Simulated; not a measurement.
## Al (Fm-3m, 1 atom in the cell): vibrational entropy S against temperature, fitted and tested on a withheld row

System: Al (Fm-3m, 1 atom in the cell), 1 Al in the cell. Cell as run: a = 2.813, b = 2.813, c = 2.813 Å, angles 60.0, 60.0, 60.0°, 1 atoms. From the study “Al (Fm-3m, 1 atom in the cell): from the cell to its phonons”.

Method: DFT LDA, scalar-relativistic, plane waves, norm-conserving pseudopotentials. Settings shared by all rows: cutoff 598.65 eV, 16×16×16 k-mesh, 4×4×4 q-mesh, Methfessel-Paxton occupations, smearing width 0.15 eV. The program's warnings: eigensolver not converged. A phonon run warned that its eigensolver left some bands unconverged in a pass. These are harmonic frequencies at zero temperature: anharmonic shifts, linewidths and thermal expansion are left out.

Harmonic thermodynamic functions per atom, from the density of states. Interpolated from a 4×4×4 q mesh.

Results; the value marked ? is withheld:

```csv
temperature (K),vibrational entropy S (J/mol-atom/K)
0,0.00
50,1.04
100,6.17
200,17.71
300,26.48
400,33.15
500,38.48
600,42.90
700,46.66
800,49.94
900,52.85
1000,?
```

Q: What vibrational entropy S should the row at temperature = 1000 K hold? Fit a suitable law to the other rows.

**Law.** At high temperature the harmonic entropy is S = 3R [ln(T/θ₀) + 1] + b/T², with kθ₀ the geometric mean of ħω, so S − 3R ln T is a straight line in 1/T² (3R = 24.943 J/(mol K), T in K). Only rows from 300 K up are used. In symbols, S − 3R ln T = c0 + c1 (10⁴/T²), with vibrational entropy S in J/mol-atom/K.

**Fit.** Least squares on 7 rows: the means are 0.0413953 for 10⁴/T² and -116.522 for S − 3R ln T; the sums about the means are Sxx = 0.00744136 and Sxy = 0.0781509. So c1 = Sxy/Sxx = 10.5022 and c0 = -116.522 − c1 × 0.0413953 = -116.956.

```csv
temperature (K),10⁴/T²,S − 3R ln T,computed,fit,computed − fit
300,0.11111,-115.7917,26.48,26.483,-0.003
400,0.0625,-116.2975,33.15,33.148,0.002
500,0.04,-116.5335,38.48,38.478,0.002
600,0.027778,-116.6612,42.90,42.897,0.003
700,0.020408,-116.7462,46.66,46.665,-0.005
800,0.015625,-116.7969,49.94,49.945,-0.005
900,0.012346,-116.8249,52.85,52.849,0.001
```

The intercept is 3R (1 − ln θ₀), so θ₀ = exp(1 − c0/3R) = 296 K, or 205 cm⁻¹.

**Prediction.** At temperature = 1000 K, 10⁴/T² = 0.01, the fit gives S − 3R ln T = -116.8510, so the law predicts 55.452 J/mol-atom/K. The computed value is 55.45 J/mol-atom/K, within one unit of its last digit of the prediction. The row lies beyond the fitted rows, so this is an extrapolation.

Run time: 66 s on 4 threads of Arm Neoverse N1, shared host (DFPT phonons, LDA, Al, 1 atom, k-mesh 16×16×16, cutoff 598.7 eV, q-mesh 4×4×4).

[Logs are printed without paths, hosts, clocks, repeated set-up lines and the standing remarks that a program may print on its own settings, such as how far it seeks lower states.]

[Hosts, paths, dates, database ids (printed as entryN), source tags and the programs' standing remarks are cut or masked in the printed files.]
